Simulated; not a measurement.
## Si2W (I4/mmm): energy less the reference against volume, fitted and tested on a withheld row

System: Si2W (I4/mmm), 2 Si and 1 W in the cell. From the study “Phonons of Si2W (I4/mmm) against volume”.

Method: DFT LDA, scalar-relativistic, plane waves, PAW; PAW set soft_1. Settings shared by all rows: cutoff 420 eV. Spin-orbit coupling is left out, which can matter for the heavy elements here. The PAW files were made for PBE; the program adapts parts of them to the functional of the run, but their partial waves stay those of PBE, an approximation that was not tested in this session. Only the zone centre was solved, so an instability at another wavevector cannot show here.

Each row is one cell with its response, relaxed at fixed volume as far as symmetry leaves anything free; energies are extrapolated to zero smearing, and E0 is that at rest; shape and atoms are relaxed in each cell where symmetry leaves them free; all runs use 20×20×20 k points and Methfessel-Paxton smearing of 0.2 eV.

Computed values, one withheld:

```
volume (Å³/atom)  energy less the reference (meV/atom)
          11.832                                 118.0
          12.095                                  72.7
          12.358                                  39.4
          12.621                                  16.9
          12.884                                     ?
          13.016                                   1.0
          13.147                                   0.0
           13.41                                   3.8
          13.673                                  14.5
          13.936                                  31.6
```

Q: Choose a law, fit it, and give the withheld energy less the reference (volume = 12.884 Å³/atom).

**Law.** Energy against volume follows the Birch–Murnaghan form, which is a polynomial in the Eulerian strain: third order, a cubic in t = (V/13.016)^(−2/3) − 1. In symbols, E = c0 + c1 t + c2 t² + c3 t³, with energy less the reference in meV/atom.

**Fit.** Least squares on 9 rows gives c0 = 1.0237, c1 = 299.867, c2 = 22337.2 and c3 = 3681.89.

```
volume (Å³/atom)           t  computed     fit  computed − fit
          11.832    0.065646     118.0  118.01           -0.01
          12.095    0.050141      72.7   72.68            0.02
          12.358    0.035189      39.4   39.40            0.00
          12.621    0.020757      16.9   16.91           -0.01
          13.016           0       1.0    1.02           -0.02
          13.147  -0.0066539       0.0    0.02           -0.02
           13.41   -0.019685       3.8    3.75            0.05
          13.673   -0.032296      14.5   14.51           -0.01
          13.936    -0.04451      31.6   31.60            0.00
```

The slope vanishes at t = -0.006723, so the minimum lies at V = 13.016 × (1 + t)^(−3/2) = 13.15 Å³/atom. There B = V d²E/dV² = (4/9)(1 + t)² (d²E/dt²) / V = 238 GPa.

**Prediction.** At volume = 12.884 Å³/atom, t = 0.0068186, so the law predicts 4.11 meV/atom. The computed value is 4.1 meV/atom, within one unit of its last digit of the prediction. The row lies between fitted rows, so this is an interpolation. The miss is of the size of the rounding of the printed values.

Wall times in the study that this comes from, which may hold more runs than are used here (LDA, Si2W, 3 atoms, cutoff 420 eV), all on 4 threads of Arm Neoverse N1, shared host:

| run | k-mesh | runs | wall time |
| --- | --- | --- | --- |
| cell relaxation | 18×18×18 | 1 | 36 s |
| cell relaxation | 20×20×20 | 10 | 36 to 49 s each |
| DFPT phonons | 20×20×20 | 10 | 2.3 to 2.7 min each |

[Logs are printed without paths, hosts, clocks, repeated set-up lines and the standing remarks that a program may print on its own settings, such as how far it seeks lower states.]

[Hosts, paths, dates, database ids (printed as entryN), source tags and the programs' standing remarks are cut or masked in the printed files.]
